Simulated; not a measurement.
# Angle-resolved view of the (100) face of fcc Rh (8-atom slab), part 2 of 2

How far below the vacuum do the levels of the (100) face of fcc Rh (8-atom slab) lie, and where along the normal do they sit?

DFT, PBEsol, plane-wave PAW, default files, scalar-relativistic.

So far, work function, upper face (eV): step 2 (relaxation) 5.22.

**3. Bands by layer (continued)**

Sums over each group's atoms; left-over states aren't shared out by site. Site centres, by row:

```tsv
group	element	shell	occupied states	centre of occupied part (eV)	centre up to the window's top (eV)
layer 1	Rh	5s	0.7301	-3.312	-3.148
layer 1	Rh	4d	8.168	-2.379	-2.253
layer 2	Rh	5s	0.7382	-4.793	-4.705
layer 2	Rh	4d	8.081	-3.216	-3.06
layer 3	Rh	5s	0.7536	-4.62	-4.543
layer 3	Rh	4d	8.104	-3.115	-2.984
middle	Rh	5s	1.502	-4.603	-4.526
middle	Rh	4d	16.2	-3.086	-2.94
other layers	Rh	5s	2.222	-4.248	-4.128
other layers	Rh	4d	24.35	-2.901	-2.763
```

Recipe: projected DOS times atomic cross section and asymmetry factor (unpolarised light, 54.7° from the beam), occupied states only, Fermi edge at 20 K, a Lorentzian width of 0.05 eV growing by 0.08 eV per eV of binding energy, and a resolution of 0.1 eV. Each atom is damped by exp[−depth/(λ cos θ)], θ = 45° from the normal, λ from the universal curve. Curves are cut 10 eV under the photon energy, above any shell that the free atom's threshold puts out of reach, or at the lower edge of the window: 9.8 eV at 21.2 eV, 9.8 eV at 60 eV, 9.8 eV at 1486.7 eV and 9.8 eV at 5950 eV. A star in tables and legends marks shells that hold the states left over by the projection (1.2 % of the filled ones), a stand-in for orbitals that the files don't project on. Matrix elements of the solid and inelastic losses aren't modelled, nor non-dipole terms, which matter above 3 keV.

How the area divides among the shells (%):

```tsv
shell	21.2 eV	60 eV	1486.7 eV	5950 eV
Rh 5s	0.0	0.2	1.5	8.8
Rh 4d	99.9	99.7	98.4	90.9
```

Regions along c: top from 16.9 to 23.7 Å, middle from 10.4 to 15.9 Å.

States with weight above 0.08 nearest the zero at (½,0) of the zone, within the window kept, -7.9 to 0.5 eV (levels that the program groups as degenerate share a row):

```tsv
E (eV)	weight, total	weight, top	weight, middle
-4.98	2.00	0.60	0.73
-4.82	2.00	0.76	0.28
-4.11	2.00	0.48	0.82
-3.00	2.00	0.45	0.70
-1.77	2.00	0.57	0.69
-0.98	2.00	0.27	1.02
-0.50	2.00	0.66	0.48
-0.40	2.00	0.62	0.56
0.15	2.00	0.73	0.35
0.47	2.00	0.38	0.88
```

States with weight above 0.08 nearest the zero at Γ of the zone, within the window kept, -7.9 to 0.5 eV (levels that the program groups as degenerate share a row):

```tsv
E (eV)	weight, total	weight, top	weight, middle
-1.01	1.00	0.16	0.47
-1.00	1.00	0.24	0.38
-0.91	1.00	0.32	0.16
-0.84	2.00	0.39	0.77
-0.67	1.00	0.27	0.45
-0.48	1.00	0.29	0.30
-0.34	1.00	0.18	0.42
-0.04	2.00	0.58	0.77
0.04	1.00	0.12	0.39
0.36	1.00	0.15	0.59
```

States with weight above 0.08 nearest the zero at (0,½) of the zone, within the window kept, -7.9 to 0.5 eV (levels that the program groups as degenerate share a row):

```tsv
E (eV)	weight, total	weight, top	weight, middle
-2.95	2.00	0.60	0.37
-2.79	2.00	0.82	0.26
-2.48	2.00	0.55	0.87
-2.16	2.00	0.61	0.56
-1.88	2.00	0.50	0.64
-1.10	2.00	0.57	0.69
-0.79	2.00	0.29	0.92
-0.15	2.00	0.54	0.80
0.09	2.00	0.49	0.70
0.35	2.00	0.73	0.34
```

States with weight above 0.08 nearest the zero at (½,½) of the zone, within the window kept, -7.9 to 0.5 eV (levels that the program groups as degenerate share a row):

```tsv
E (eV)	weight, total	weight, top	weight, middle
-2.95	2.00	0.60	0.37
-2.79	2.00	0.82	0.26
-2.48	2.00	0.55	0.87
-2.16	2.00	0.61	0.56
-1.88	2.00	0.50	0.64
-1.10	2.00	0.57	0.69
-0.79	2.00	0.29	0.92
-0.15	2.00	0.54	0.80
0.09	2.00	0.49	0.70
0.35	2.00	0.73	0.34
```

The largest force component on a free atom is 0.006 eV/Å, so the atoms are at rest for these settings too. At the Fermi level the DOS is 11.41 states/eV a cell, and on the broadened curves Rh 4d holds 94 % of the total there.

**4. Other settings**

This step: DFT, PBEsol, plane-wave PAW, default files, scalar-relativistic; changed: crystal.symmetry = {"detect": false}, scf.occupations.method = "gaussian", scf.occupations.width = 0.15.

Some settings are changed to see whether the read-outs move.

The input, input.yaml:

```yaml
crystal:
  lattice:
    - [2.6839652093, 0.0, 0.0]
    - [-2.6839652093, 2.6839652093, 0.0]
    - [0.0, 0.0, 26.28495]
  atoms:
    - { symbol: Rh, position: [1.0, 1.0, 0.7483686322] }
    - { symbol: Rh, position: [1.0, 0.5, 0.6798656037] }
    - { symbol: Rh, position: [1.0, 1.0, 0.6078555876] }
    - { symbol: Rh, position: [1.0, 0.5, 0.536101457] }
    - { symbol: Rh, position: [1.0, 1.0, 0.463898543] }
    - { symbol: Rh, position: [1.0, 0.5, 0.3921444124] }
    - { symbol: Rh, position: [1.0, 1.0, 0.3201343963] }
    - { symbol: Rh, position: [1.0, 0.5, 0.2516313678] }
  symmetry: { detect: false }
kpoints:
  mp_grid: { grid: [20, 20, 1] }
scf:
  occupations: { method: gaussian, width: 0.15 }
  n_extra_bands: 8
hamiltonian:
  xc: pbesol
  pseudopotentials: { kind: paw }
output:
  forces: true
  write_potential: true
  volumetric_format: []
  dos:
    projected: true
    de: 0.05
    e_range: [-30, 12]
    method: { smearing: { sigma: 0.15, scheme: gaussian } }
```

Launch:

```
$ dft run input.yaml --threads 4 --pin off --max-ram 12288MiB --backend cpu --events-out ev --progress --plain --runs-dir out
```

Wall time 92 s (4 threads of Arm Neoverse V2, shared host); peak memory 2 GiB.

This step gave:

```yaml
free_energy: -50707.4673 eV
energy_at_zero_smearing: -50707.4032 eV
smearing_term_ts: 0.1281 eV
symmetry_operations: 1
dos_at_the_fermi_level: 11.40 states/eV/cell
work_function_upper_face: 5.223 eV
work_function_lower_face: 5.223 eV
```

Side by side:

```tsv
quantity	this run	base run	difference
work function, upper face (eV)	5.2227	5.2259	-0.00320
work function, lower face (eV)	5.2227	5.2259	-0.00320
DOS at the Fermi level (states/eV/cell)	11.396	11.405	-0.00940
```

The work function move by 0.00 eV at most against the base run, so this change doesn't matter for them.

**5. What came out**

```yaml
work_function: 5.23 eV
rh_4d_centre_of_the_filled_part_above_minus_10_ev_from_the_plotted_curve_middle: -3.10 eV
rh_4d_centre_of_the_filled_part_above_minus_10_ev_from_the_plotted_curve_layer_1: -2.39 eV
rh_4d_centre_of_the_filled_part_above_minus_10_ev_from_the_plotted_curve_layer_3: -3.12 eV
```

What this shows: The Fermi level of the (100) face of fcc Rh (8-atom slab) lies 5.23 eV below the vacuum. Only the strongest levels a point were stored, too few to count surface states. At 21.2 eV the valence spectrum has its highest listed peaks within 9.35 eV at 0.4 eV (Rh 4d), 0.9 eV (Rh 4d), 2.0 eV (Rh 4d), 2.8 eV (Rh 4d) and 5.0 eV (Rh 4d). At 1486.7 eV the valence spectrum has its highest listed peaks within 9.35 eV at 0.4 eV (Rh 4d), 0.9 eV (Rh 4d), 2.8 eV (Rh 4d), 4.1 eV (Rh 4d) and 5.0 eV (Rh 4d). The shell named is the one with most of the intensity, cross sections included, not always the one with most states there. Small or evenly spaced maxima in the DOS and spectra can be ripples of the k-mesh or the slab's few quantum-well levels. The slab's own atoms span 13.1 Å, so bulk bands appear as a few quantum-well levels, and states of the two faces can mix.

[Logs are printed without paths, hosts, clocks, repeated set-up lines and the standing remarks that a program may print on its own settings, such as how far it seeks lower states.]

[Hosts, paths, dates, database ids (printed as entryN), source tags and the programs' standing remarks are cut or masked in the printed files.]

[Maps of the electrostatic potential energy from the program leave out the sawtooth potential of an applied field or a dipole correction, so their vacuum need not be flat; work functions include it.]
